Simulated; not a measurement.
# The valence band of VGe3 as photoemission sees it, part 2 of 3

What would valence photoemission of VGe3 look like, and what sets its shape?

DFT, PBE, plane-wave PAW, default files, scalar-relativistic (the session's first sound run).

So far, pressure (GPa): step 2 (self-consistent run, DOS and bands, PBE) 28.5; step 3 (with spin–orbit coupling, PBE spin-orbit) 28.5.

The database entry behind the starting cell is an old determination (1944), so it need not match the best structure at ambient conditions.

## Step 4: Antiparallel moments

This step: DFT, PBE, plane-wave PAW, default files, scalar-relativistic.

The spectrum can hang on the magnetic order, so an antiparallel start is tried.

Contents of input.yaml:

```yaml
crystal:
  lattice:
    - [4.768, 0.0, 0.0]
    - [0.0, 4.768, 0.0]
    - [0.0, 0.0, 4.768]
  atoms:
    - { symbol: Ge, position: [0.0, 0.5, 0.25] }
    - { symbol: Ge, position: [0.0, 0.5, 0.75] }
    - { symbol: Ge, position: [0.5, 0.25, 0.0] }
    - { symbol: Ge, position: [0.75, 0.0, 0.5] }
    - { symbol: Ge, position: [0.5, 0.75, 0.0] }
    - { symbol: Ge, position: [0.25, 0.0, 0.5] }
    - { symbol: V, position: [0.5, 0.5, 0.5], spin: 2.0 }
    - { symbol: V, position: [0.0, 0.0, 0.0], spin: -2.0 }
magnetization:
  spin_polarized: true
kpoints:
  mp_grid: { grid: [8, 8, 8] }
  band_path:
    path:
      - [[0.0, 0.0, 0.0], [0.0, 0.5, 0.0], [0.5, 0.5, 0.0], [0.0, 0.0, 0.0], [0.5, 0.5, 0.5], [0.0, 0.5, 0.0]]
      - [[0.5, 0.5, 0.5], [0.5, 0.5, 0.0]]
    npoints: 15
scf:
  occupations: { method: fermi_dirac, width: 0.05 }
  n_extra_bands: 20
hamiltonian:
  xc: pbe
  pseudopotentials: { kind: paw }
output:
  forces: true
  stress: true
  dos:
    projected: true
    de: 0.05
    e_range: [-30, 12]
    nscf_kmesh: { grid: [12, 12, 12] }
  fatbands: true
```

Command:

```sh
dft run input.yaml --threads 4 --pin off --max-ram 12288MiB --backend cpu --events-out ev --progress --plain --runs-dir out
```

The job ended after 36 s (4 threads of AMD EPYC 9R14 (Zen 4), shared host; peak memory 1.1 GiB).

Numbers from this step:

```yaml
free_energy: -31591.2874 eV
energy_at_zero_smearing: -31591.2682 eV
smearing_term_ts: 0.03848 eV
magnetization: -2.621 μB
absolute_magnetization: 2.881 μB
site_moments: 0.003177, 0.003177, 0.003177, 0.003177, 0.003177, 0.003177, -1.096, -1.096 μB
symmetry_operations: 24
pressure: 28.48 GPa
dos_at_the_fermi_level: 4.522 states/eV/cell
```

Electronic bands along the path, in eV, zero at the Fermi level; # counts the bands kept:

| point | up #15 | up #16 | up #17 | up #18 | down #18 | down #19 | down #20 | down #21 |
| --- | --- | --- | --- | --- | --- | --- | --- | --- |
| Γ | -2.50 | -0.02 | -0.02 | -0.02 | -0.99 | 0.73 | 0.73 | 0.73 |
| 0.53 of the way | -0.52 | -0.52 | 0.09 | 0.14 | -0.56 | -0.10 | 0.36 | 0.36 |
| X | 0.03 | 0.03 | 0.37 | 0.37 | -0.34 | 1.16 | 1.16 | 1.16 |
| 0.53 of the way | -0.43 | -0.21 | 0.55 | 0.68 | -0.33 | 1.04 | 1.04 | 1.50 |
| M | 0.15 | 0.15 | 0.60 | 0.82 | -0.34 | 0.85 | 1.74 | 1.86 |
| 0.53 of the way | -0.79 | -0.51 | 0.03 | 0.27 | -0.51 | 0.09 | 0.17 | 0.77 |
| Γ | -2.50 | -0.02 | -0.02 | -0.02 | -0.99 | 0.73 | 0.73 | 0.73 |
| 0.47 of the way | -0.50 | -0.50 | 0.21 | 0.21 | -0.67 | -0.67 | 0.99 | 0.99 |
| R | 0.07 | 0.07 | 0.07 | 0.07 | -0.78 | 2.10 | 2.10 | 2.10 |
| 0.47 of the way | -0.21 | -0.21 | 0.49 | 0.49 | -0.55 | 0.70 | 0.70 | 1.69 |
| X | 0.03 | 0.03 | 0.37 | 0.37 | -0.34 | 1.16 | 1.16 | 1.16 |
| jump to R | 0.07 | 0.07 | 0.07 | 0.07 | -0.78 | 2.10 | 2.10 | 2.10 |
| 0.47 of the way | 0.33 | 0.37 | 0.39 | 0.39 | -0.52 | 1.14 | 1.34 | 1.50 |
| M | 0.15 | 0.15 | 0.60 | 0.82 | -0.34 | 0.85 | 1.74 | 1.86 |

Of the projections kept (Ge s, Ge p, V s, V d, not projected), the largest for each band there; the rest of the weight can lie on other orbitals:

| point | up #15 | up #16 | up #17 | up #18 | down #18 | down #19 | down #20 | down #21 |
| --- | --- | --- | --- | --- | --- | --- | --- | --- |
| Γ | Ge s 0.61 | V d 0.78 | V d 0.78 | V d 0.78 | V d 0.84 | Ge p 0.87 | Ge p 0.87 | Ge p 0.87 |
| X | Ge p 0.67 | Ge p 0.67 | Ge p 0.50 | Ge p 0.50 | V d 0.59 | V d 0.85 | V d 0.85 | V d 0.47 |
| M | V d 0.75 | V d 0.75 | V d 0.91 | V d 0.97 | V d 0.98 | Ge p 0.65 | V d 0.73 | Ge p 0.43 |
| Γ | Ge s 0.61 | V d 0.78 | V d 0.78 | V d 0.78 | V d 0.84 | Ge p 0.87 | Ge p 0.87 | Ge p 0.87 |
| R | V d 0.68 | V d 0.68 | V d 0.68 | V d 0.68 | V d 0.78 | Ge p 0.65 | Ge p 0.65 | Ge p 0.65 |
| X | Ge p 0.67 | Ge p 0.67 | Ge p 0.50 | Ge p 0.50 | V d 0.59 | V d 0.85 | V d 0.85 | V d 0.47 |

The DOS has structure finer than the step of the table below, so its rows give means over 2 eV, whole bins alone (the curve runs from -26.7 to 7.28 eV). Peaks (eV: height): total -24.8: 244; Ge 4p -5.9: 2.42, -3.8: 2.66, -2.9: 3.59, 5.8: 3.80; V 3d -0.5: 5.90, 0.5: 3.70, 1.4: 3.84, 2.0: 4.29; Ge 4s -12.2: 1.10, -10.7: 1.29, -6.8: 1.53, 1.0: 1.10; V 4p* -0.5: 0.208, 3.1: 0.346, 4.6: 0.536, 5.8: 0.531.

* holds the states left over by the projection beside any projected weight of its own. The DOS by E, zero at the Fermi level; means over each step; values in states/eV/cell:

| E (eV) | total | Ge 4p | V 3d | Ge 4s | V 4p* | V 4s | Ge 3d |
| --- | --- | --- | --- | --- | --- | --- | --- |
| -24 | 24.1 | 0.0151 | 0.00410 | 0.00366 | 0.00191 | 0.00183 | 24.1 |
| -22 | 0 | 0 | 0 | 0 | 0 | 0 | 0 |
| -20 | 0 | 0 | 0 | 0 | 0 | 0 | 0 |
| -18 | 0 | 0 | 0 | 0 | 0 | 0 | 0 |
| -16 | 0.00134 | 3.9e-5 | 0 | 8.4e-4 | 0 | 4.6e-4 | 0 |
| -14 | 0.723 | 0.193 | 0.00290 | 0.410 | 0.00367 | 0.111 | 0.00103 |
| -12 | 1.34 | 0.516 | 0.0276 | 0.739 | 0.0144 | 0.0410 | 0.00298 |
| -10 | 1.68 | 0.695 | 0.102 | 0.844 | 0.0124 | 0.0218 | 0.00362 |
| -8 | 1.79 | 0.793 | 0.118 | 0.819 | 0.0152 | 0.0363 | 0.00327 |
| -6 | 1.95 | 1.23 | 0.197 | 0.464 | 0.0227 | 0.0393 | 0.00345 |
| -4 | 2.98 | 1.92 | 0.534 | 0.405 | 0.0486 | 0.0604 | 0.00541 |
| -2 | 3.67 | 1.77 | 1.48 | 0.295 | 0.0787 | 0.0377 | 0.00583 |
| 0 | 5.15 | 1.40 | 3.06 | 0.460 | 0.157 | 0.0636 | 0.00469 |
| 2 | 4.91 | 1.37 | 2.57 | 0.673 | 0.205 | 0.0854 | 0.00357 |
| 4 | 4.23 | 2.15 | 1.14 | 0.375 | 0.355 | 0.209 | 0.00280 |
| 6 | 4.33 | 2.74 | 0.543 | 0.176 | 0.467 | 0.396 | 0.00186 |

The two runs compared:

| quantity | this run | base run | difference |
| --- | --- | --- | --- |
| DOS at the Fermi level (states/eV/cell) | 4.5223 | 4.5224 | -1.0e-4 |

No antiparallel state was reached.

## Step 5: With LDA

This step: DFT, LDA, plane-wave PAW, default files, scalar-relativistic.

The run is repeated with LDA on the same cell, to see how much the levels hang on the functional.

input.yaml, as its differences from that of step 4:

```diff
@@ -13,3 +13,3 @@
     - { symbol: V, position: [0.5, 0.5, 0.5], spin: 2.0 }
-    - { symbol: V, position: [0.0, 0.0, 0.0], spin: -2.0 }
+    - { symbol: V, position: [0.0, 0.0, 0.0], spin: 2.0 }
 magnetization:
@@ -27,3 +27,3 @@
 hamiltonian:
-  xc: pbe
+  xc: lda
   pseudopotentials: { kind: paw }
```

It took 28 s on 4 threads; peak memory 0.98 GiB; 1.8 min of CPU time.

This step gave:

| Quantity | Value |
| --- | --- |
| free energy | -31013.0738 eV |
| energy at zero smearing | -31013.0486 eV |
| smearing term TS | 0.05054 eV |
| Fermi energy | 16.47 eV |
| magnetization | 2.320 μB |
| absolute magnetization | 2.427 μB |
| site moments | 0.004447, 0.004447, 0.004447, 0.004447, 0.004447, 0.004447, 0.9404, 0.9404 μB |
| symmetry operations | 48 |
| pressure | 17.51 GPa |
| share of occupied states in no projected shell | 0.004 of the occupied states in the window |
| DOS at the Fermi level | 5.500 states/eV/cell |

Electronic bands along the path, in eV, zero at the Fermi level; # counts the bands kept:

| point | up #17 | up #18 | up #20 | up #21 | down #13 | down #14 | down #15 | down #16 |
| --- | --- | --- | --- | --- | --- | --- | --- | --- |
| Γ | -0.80 | -0.80 | 0.87 | 0.87 | -2.47 | -2.47 | -2.47 | -0.12 |
| 0.53 of the way | -0.45 | -0.45 | 0.53 | 0.53 | -1.08 | -0.66 | -0.49 | -0.49 |
| X | -0.17 | -0.17 | 1.18 | 1.24 | -1.62 | -1.62 | 0.06 | 0.06 |
| 0.53 of the way | -0.26 | -0.13 | 1.13 | 1.61 | -2.44 | -2.34 | -0.44 | -0.24 |
| M | -0.32 | -0.13 | 1.87 | 1.91 | -1.45 | -1.45 | 0.07 | 0.07 |
| 0.53 of the way | -0.56 | -0.41 | 0.35 | 0.80 | -1.17 | -1.07 | -0.76 | -0.47 |
| Γ | -0.80 | -0.80 | 0.87 | 0.87 | -2.47 | -2.47 | -2.47 | -0.12 |
| 0.47 of the way | -0.50 | -0.50 | 1.03 | 1.03 | -2.10 | -1.22 | -0.46 | -0.46 |
| R | -0.59 | -0.59 | 2.09 | 2.09 | 0.01 | 0.01 | 0.01 | 0.01 |
| 0.47 of the way | -0.35 | -0.35 | 0.80 | 1.76 | -1.51 | -1.51 | -0.20 | -0.20 |
| X | -0.17 | -0.17 | 1.18 | 1.24 | -1.62 | -1.62 | 0.06 | 0.06 |
| jump to R | -0.59 | -0.59 | 2.09 | 2.09 | 0.01 | 0.01 | 0.01 | 0.01 |
| 0.47 of the way | -0.35 | -0.34 | 1.42 | 1.55 | -1.26 | -1.26 | 0.24 | 0.31 |
| M | -0.32 | -0.13 | 1.87 | 1.91 | -1.45 | -1.45 | 0.07 | 0.07 |

Of the projections kept (Ge s, Ge p, V s, V d, not projected), the largest for each band there; the rest of the weight can lie on other orbitals:

| point | up #17 | up #18 | up #20 | up #21 | down #13 | down #14 | down #15 | down #16 |
| --- | --- | --- | --- | --- | --- | --- | --- | --- |
| Γ | V d 0.83 | V d 0.83 | Ge p 0.88 | Ge p 0.88 | Ge s 0.60 | Ge s 0.60 | Ge s 0.60 | V d 0.79 |
| X | V d 0.58 | V d 0.58 | V d 0.85 | V d 0.52 | V d 0.57 | V d 0.57 | Ge p 0.67 | Ge p 0.67 |
| M | V d 0.93 | V d 0.98 | V d 0.74 | V d 0.72 | V d 0.61 | V d 0.61 | V d 0.76 | V d 0.76 |
| Γ | V d 0.83 | V d 0.83 | Ge p 0.88 | Ge p 0.88 | Ge s 0.60 | Ge s 0.60 | Ge s 0.60 | V d 0.79 |
| R | V d 0.77 | V d 0.77 | Ge p 0.65 | Ge p 0.65 | V d 0.70 | V d 0.70 | V d 0.70 | V d 0.70 |
| X | V d 0.58 | V d 0.58 | V d 0.85 | V d 0.52 | V d 0.57 | V d 0.57 | Ge p 0.67 | Ge p 0.67 |

Side by side:

| quantity | this run | base run | difference |
| --- | --- | --- | --- |
| DOS at the Fermi level (states/eV/cell) | 5.5002 | 4.5224 | 0.978 |

Of the bands kept, 11 cross the Fermi level on this path, both spins counted.

## Step 6: With PBEsol

This step: DFT, PBEsol, plane-wave PAW, default files, scalar-relativistic.

The run is repeated with PBEsol on the same cell, to see how much the levels hang on the functional.

input.yaml, as its differences from that of step 5:

```diff
@@ -27,3 +27,3 @@
 hamiltonian:
-  xc: lda
+  xc: pbesol
   pseudopotentials: { kind: paw }
```

Run time: 27 s. Hardware: 4 threads; peak memory 0.99 GiB.

Numbers from this step:

```
free energy                                    : -31289.3330 eV
energy at zero smearing                        : -31289.3126 eV
smearing term TS                               : 0.04081 eV
Fermi energy                                   : 16.73 eV
magnetization                                  : 2.574 μB
absolute magnetization                         : 2.772 μB
site moments                                   : 1.03e-5, 1.03e-5, 1.03e-5, 1.03e-5, 1.03e-5, 1.03e-5, 1.061, 1.061 μB
pressure                                       : 21.98 GPa
share of occupied states in no projected shell : 0.0043 of the occupied states in the window
DOS at the Fermi level                         : 4.739 states/eV/cell
```

Electronic bands along the path, in eV, zero at the Fermi level; # counts the bands kept:

| point | up #18 | up #19 | up #20 | up #21 | down #15 | down #16 | down #17 | down #18 |
| --- | --- | --- | --- | --- | --- | --- | --- | --- |
| Γ | -0.93 | 0.76 | 0.76 | 0.76 | -2.48 | -0.05 | -0.05 | -0.05 |
| 0.53 of the way | -0.53 | -0.11 | 0.41 | 0.41 | -0.51 | -0.51 | 0.10 | 0.12 |
| X | -0.30 | 1.16 | 1.16 | 1.20 | 0.04 | 0.04 | 0.36 | 0.36 |
| 0.53 of the way | -0.27 | 1.04 | 1.07 | 1.55 | -0.43 | -0.22 | 0.53 | 0.65 |
| M | -0.28 | 0.86 | 1.80 | 1.87 | 0.12 | 0.12 | 0.56 | 0.79 |
| 0.53 of the way | -0.48 | 0.11 | 0.22 | 0.78 | -0.78 | -0.49 | 0.02 | 0.24 |
| Γ | -0.93 | 0.76 | 0.76 | 0.76 | -2.48 | -0.05 | -0.05 | -0.05 |
| 0.47 of the way | -0.62 | -0.62 | 1.00 | 1.00 | -0.48 | -0.48 | 0.20 | 0.20 |
| R | -0.73 | 2.10 | 2.10 | 2.10 | 0.05 | 0.05 | 0.05 | 0.05 |
| 0.47 of the way | -0.49 | 0.73 | 0.73 | 1.71 | -0.20 | -0.20 | 0.46 | 0.46 |
| X | -0.30 | 1.16 | 1.16 | 1.20 | 0.04 | 0.04 | 0.36 | 0.36 |
| jump to R | -0.73 | 2.10 | 2.10 | 2.10 | 0.05 | 0.05 | 0.05 | 0.05 |
| 0.47 of the way | -0.47 | 1.17 | 1.37 | 1.52 | 0.30 | 0.35 | 0.37 | 0.37 |
| M | -0.28 | 0.86 | 1.80 | 1.87 | 0.12 | 0.12 | 0.56 | 0.79 |

Of the projections kept (Ge s, Ge p, V s, V d, not projected), the largest for each band there; the rest of the weight can lie on other orbitals:

| point | up #18 | up #19 | up #20 | up #21 | down #15 | down #16 | down #17 | down #18 |
| --- | --- | --- | --- | --- | --- | --- | --- | --- |
| Γ | V d 0.84 | Ge p 0.87 | Ge p 0.87 | Ge p 0.87 | Ge s 0.61 | V d 0.78 | V d 0.78 | V d 0.78 |
| X | V d 0.58 | V d 0.85 | V d 0.85 | V d 0.48 | Ge p 0.66 | Ge p 0.66 | Ge p 0.50 | Ge p 0.50 |
| M | V d 0.98 | Ge p 0.65 | V d 0.73 | Ge p 0.43 | V d 0.75 | V d 0.75 | V d 0.91 | V d 0.97 |
| Γ | V d 0.84 | Ge p 0.87 | Ge p 0.87 | Ge p 0.87 | Ge s 0.61 | V d 0.78 | V d 0.78 | V d 0.78 |
| R | V d 0.77 | Ge p 0.64 | Ge p 0.64 | Ge p 0.64 | V d 0.68 | V d 0.68 | V d 0.68 | V d 0.68 |
| X | V d 0.58 | V d 0.85 | V d 0.85 | V d 0.48 | Ge p 0.66 | Ge p 0.66 | Ge p 0.50 | Ge p 0.50 |

Maxima picked by a test of local sharpness, so broad peaks and shoulders can be missing; peaks within 0.45 eV of a curve's cut are left out. Valence peaks, by row:

| photon energy (eV) | binding energy (eV) | height (% of the maximum within 13 eV) | main shell | its share (%) |
| --- | --- | --- | --- | --- |
| 21.2 | 1.85 | 54.45 | V 3d | 72.79 |
| 21.2 | 0.5 | 100 | V 3d | 86.01 |
| 60 | 24.85 | 162.4 | Ge 3d | 99.92 |
| 60 | 1.85 | 46.97 | V 3d | 96.19 |
| 60 | 0.55 | 100 | V 3d | 98.1 |
| 1487 | 24.85 | 2187 | Ge 3d | 99.96 |
| 1487 | 12.1 | 62.23 | Ge 4s | 54.49 |
| 1487 | 10.6 | 68.84 | Ge 4s | 57.2 |
| 1487 | 7.25 | 71.45 | Ge 4s | 58.58 |
| 1487 | 5 | 70.26 | Ge 4p | 53.9 |
| 1487 | 3.75 | 80.49 | Ge 4p | 58.78 |
| 1487 | 2.9 | 85.91 | Ge 4p | 64.18 |
| 1487 | 1.9 | 79.21 | Ge 4p | 52.11 |
| 1487 | 0.5 | 100 | Ge 4p | 38.16 |
| 2150 | 24.85 | 1631 | Ge 3d | 99.93 |
| 2150 | 12.1 | 71.78 | Ge 4s | 63.92 |
| 2150 | 10.6 | 81.3 | Ge 4s | 65.54 |
| 2150 | 7.2 | 86.15 | Ge 4s | 65.9 |
| 2150 | 5 | 80.1 | Ge 4p | 53.1 |
| 2150 | 3.75 | 90.32 | Ge 4p | 58.84 |
| 2150 | 2.95 | 93.43 | Ge 4p | 66.13 |
| 2150 | 1.9 | 83.5 | Ge 4p | 55.52 |
| 2150 | 0.45 | 100 | Ge 4p | 43.05 |
| 8048 | 24.85 | 238.3 | Ge 3d | 99.45 |
| 8048 | 12.05 | 79.69 | Ge 4s | 86.59 |
| 8048 | 10.55 | 92.74 | Ge 4s | 86.41 |
| 8048 | 7.2 | 100 | Ge 4s | 85.31 |
| 8048 | 4.95 | 71.95 | Ge 4s | 61.09 |
| 8048 | 3.85 | 76.36 | Ge 4s | 55.57 |
| 8048 | 3 | 69.82 | Ge 4p | 52.71 |
| 8048 | 1.85 | 63.38 | Ge 4s | 52.36 |
| 8048 | 0.45 | 74.69 | Ge 4s | 58.71 |

Spectra as before, but with a recipe of its own (widths, and in some runs the light), which changes peak heights and what is resolved: Gaussian 0.45 eV, Lorentzian 0.1 eV plus 0.08 times the binding energy, unpolarised light, analyser at 54.7°, Fermi edge at 20 K; some photon energies differ too.

Side by side:

| quantity | this run | base run | difference |
| --- | --- | --- | --- |
| DOS at the Fermi level (states/eV/cell) | 4.7389 | 4.5224 | 0.216 |

## Step 7: Without spin

This step: DFT, PBE, plane-wave PAW, default files, scalar-relativistic.

Switching spin off shows what the exchange splitting does.

input.yaml, as its differences from that of step 6:

```diff
@@ -12,6 +12,4 @@
     - { symbol: Ge, position: [0.25, 0.0, 0.5] }
-    - { symbol: V, position: [0.5, 0.5, 0.5], spin: 2.0 }
-    - { symbol: V, position: [0.0, 0.0, 0.0], spin: 2.0 }
-magnetization:
-  spin_polarized: true
+    - { symbol: V, position: [0.5, 0.5, 0.5] }
+    - { symbol: V, position: [0.0, 0.0, 0.0] }
 kpoints:
@@ -27,3 +25,3 @@
 hamiltonian:
-  xc: pbesol
+  xc: pbe
   pseudopotentials: { kind: paw }
```

The job ended after 12 s (4 threads; peak memory 0.75 GiB).

Numbers from this step:

| Property | Result |
| --- | --- |
| free energy | -31591.1225 eV |
| energy at zero smearing | -31591.0814 eV |
| smearing term TS | 0.08219 eV |
| Fermi energy | 16.80 eV |
| pressure | 27.22 GPa |
| DOS at the Fermi level | 11.46 states/eV/cell |

Electronic bands along the path, in eV, zero at the Fermi level; # counts the bands kept:

| point | #14 | #15 | #16 | #17 | #18 | #19 | #20 | #21 |
| --- | --- | --- | --- | --- | --- | --- | --- | --- |
| Γ | -2.38 | -2.38 | -0.42 | -0.42 | -0.42 | 0.96 | 0.96 | 0.96 |
| 0.53 of the way | -0.93 | -0.52 | -0.52 | -0.17 | -0.17 | 0.11 | 0.79 | 0.79 |
| X | -1.83 | -0.05 | -0.05 | 0.12 | 0.12 | 1.53 | 1.53 | 1.60 |
| 0.53 of the way | -2.44 | -0.62 | -0.48 | 0.12 | 0.25 | 1.38 | 1.46 | 2.00 |
| M | -1.59 | -0.24 | -0.24 | 0.10 | 0.30 | 0.99 | 1.99 | 2.25 |
| 0.53 of the way | -1.06 | -0.87 | -0.63 | -0.17 | -0.17 | 0.43 | 0.62 | 1.10 |
| Γ | -2.38 | -2.38 | -0.42 | -0.42 | -0.42 | 0.96 | 0.96 | 0.96 |
| 0.47 of the way | -1.19 | -0.59 | -0.59 | -0.14 | -0.14 | -0.14 | 1.35 | 1.35 |
| R | -0.26 | -0.26 | -0.26 | -0.26 | -0.26 | 2.24 | 2.24 | 2.24 |
| 0.47 of the way | -1.67 | -0.36 | -0.36 | 0.04 | 0.04 | 1.10 | 1.10 | 2.03 |
| X | -1.83 | -0.05 | -0.05 | 0.12 | 0.12 | 1.53 | 1.53 | 1.60 |
| jump to R | -0.26 | -0.26 | -0.26 | -0.26 | -0.26 | 2.24 | 2.24 | 2.24 |
| 0.47 of the way | -1.42 | -0.06 | 0.01 | 0.01 | 0.03 | 1.50 | 1.71 | 1.73 |
| M | -1.59 | -0.24 | -0.24 | 0.10 | 0.30 | 0.99 | 1.99 | 2.25 |

Of the projections kept (Ge s, Ge p, V s, V d, not projected), the largest for each band there; the rest of the weight can lie on other orbitals:

| point | #14 | #15 | #16 | #17 | #18 | #19 | #20 | #21 |
| --- | --- | --- | --- | --- | --- | --- | --- | --- |
| Γ | Ge s 0.61 | Ge s 0.61 | V d 0.82 | V d 0.82 | V d 0.82 | Ge p 0.87 | Ge p 0.87 | Ge p 0.87 |
| X | V d 0.60 | Ge p 0.61 | Ge p 0.61 | V d 0.53 | V d 0.53 | V d 0.84 | V d 0.84 | V d 0.59 |
| M | V d 0.64 | V d 0.78 | V d 0.78 | V d 0.93 | V d 0.98 | Ge p 0.65 | Ge p 0.43 | V d 0.74 |
| Γ | Ge s 0.61 | Ge s 0.61 | V d 0.82 | V d 0.82 | V d 0.82 | Ge p 0.87 | Ge p 0.87 | Ge p 0.87 |
| R | V d 0.74 | V d 0.74 | V d 0.74 | V d 0.74 | V d 0.74 | Ge p 0.64 | Ge p 0.64 | Ge p 0.64 |
| X | V d 0.60 | Ge p 0.61 | Ge p 0.61 | V d 0.53 | V d 0.53 | V d 0.84 | V d 0.84 | V d 0.59 |

The DOS has structure finer than the step of the table below, so its rows give means over 1 eV, whole bins alone (the curve runs from -26.6 to 7.47 eV). Peaks (eV: height): total -24.7: 251; Ge 4p -3.5: 2.89, -2.7: 3.95, 4.7: 3.62, 6.0: 4.02; V 3d -0.2: 6.28, 0.1: 8.58, 1.4: 5.89, 1.8: 7.06; Ge 4s -10.6: 1.30, -6.7: 1.63, 1.4: 1.69, 1.8: 1.14; V 4p* 0.1: 0.298, 3.1: 0.429, 4.7: 0.540, 6.0: 0.556.

* holds the states left over by the projection beside any projected weight of its own. The DOS by E, zero at the Fermi level; means over each step; values in states/eV/cell:

| E (eV) | total | Ge 4p | V 3d | Ge 4s | V 4p* | V 4s | Ge 3d |
| --- | --- | --- | --- | --- | --- | --- | --- |
| -26 | 0 | 0 | 0 | 0 | 0 | 0 | 0 |
| -25 | 59.2 | 0.0432 | 0.0103 | 0.0163 | 0.00452 | 0.00580 | 59.1 |
| -24 | 0.770 | 2.8e-4 | 9.0e-5 | 6.6e-4 | 2.3e-5 | 2.2e-6 | 0.769 |
| -23 | 0 | 0 | 0 | 0 | 0 | 0 | 0 |
| -22 | 0 | 0 | 0 | 0 | 0 | 0 | 0 |
| -21 | 0 | 0 | 0 | 0 | 0 | 0 | 0 |
| -20 | 0 | 0 | 0 | 0 | 0 | 0 | 0 |
| -19 | 0 | 0 | 0 | 0 | 0 | 0 | 0 |
| -18 | 0 | 0 | 0 | 0 | 0 | 0 | 0 |
| -17 | 0 | 0 | 0 | 0 | 0 | 0 | 0 |
| -16 | 0 | 0 | 0 | 0 | 0 | 0 | 0 |
| -15 | 0.107 | 0.00888 | 2.3e-5 | 0.0657 | 1.1e-4 | 0.0319 | 0 |
| -14 | 0.697 | 0.164 | 0.00163 | 0.400 | 0.00271 | 0.127 | 9.1e-4 |
| -13 | 1.13 | 0.391 | 0.00888 | 0.619 | 0.00878 | 0.0952 | 0.00193 |
| -12 | 1.60 | 0.616 | 0.0262 | 0.898 | 0.0189 | 0.0406 | 0.00370 |
| -11 | 1.52 | 0.631 | 0.0701 | 0.772 | 0.0129 | 0.0300 | 0.00331 |
| -10 | 1.66 | 0.664 | 0.106 | 0.857 | 0.0121 | 0.0153 | 0.00381 |
| -9 | 1.30 | 0.571 | 0.0880 | 0.611 | 0.00871 | 0.0191 | 0.00243 |
| -8 | 1.73 | 0.802 | 0.113 | 0.760 | 0.0130 | 0.0436 | 0.00307 |
| -7 | 2.14 | 0.838 | 0.162 | 1.09 | 0.0257 | 0.0227 | 0.00439 |
| -6 | 1.44 | 1.05 | 0.123 | 0.210 | 0.0143 | 0.0366 | 0.00222 |
| -5 | 2.65 | 1.78 | 0.319 | 0.451 | 0.0332 | 0.0675 | 0.00468 |
| -4 | 2.93 | 1.90 | 0.461 | 0.445 | 0.0470 | 0.0650 | 0.00531 |
| -3 | 3.78 | 2.42 | 0.946 | 0.296 | 0.0705 | 0.0416 | 0.00682 |
| -2 | 3.90 | 1.80 | 1.70 | 0.285 | 0.0791 | 0.0379 | 0.00637 |
| -1 | 2.82 | 0.986 | 1.37 | 0.337 | 0.0797 | 0.0499 | 0.00349 |
| 0 | 7.37 | 1.82 | 4.83 | 0.411 | 0.213 | 0.0925 | 0.00650 |
| 1 | 3.65 | 0.938 | 1.92 | 0.672 | 0.109 | 0.0115 | 0.00278 |
| 2 | 4.94 | 1.12 | 2.93 | 0.672 | 0.176 | 0.0399 | 0.00331 |
| 3 | 5.21 | 2.10 | 1.97 | 0.589 | 0.319 | 0.232 | 0.00408 |
| 4 | 3.25 | 1.69 | 0.824 | 0.320 | 0.270 | 0.144 | 0.00234 |
| 5 | 4.78 | 2.83 | 0.923 | 0.283 | 0.465 | 0.280 | 0.00245 |
| 6 | 4.88 | 3.26 | 0.555 | 0.174 | 0.482 | 0.410 | 0.00198 |

Side by side:

| quantity | this run | base run | difference |
| --- | --- | --- | --- |
| DOS at the Fermi level (states/eV/cell) | 11.457 | 4.5224 | 6.93 |

(Continued in part 3 of 3.)

[Logs are printed without paths, hosts, clocks, repeated set-up lines and the standing remarks that a program may print on its own settings, such as how far it seeks lower states.]

[Hosts, paths, dates, database ids (printed as entryN), source tags and the programs' standing remarks are cut or masked in the printed files.]

[Maps of the electrostatic potential energy from the program leave out the sawtooth potential of an applied field or a dipole correction, so their vacuum need not be flat; work functions include it.]

[Peak lists hold at most the 14 tallest peaks of each spectrum; further lines can be left out.]
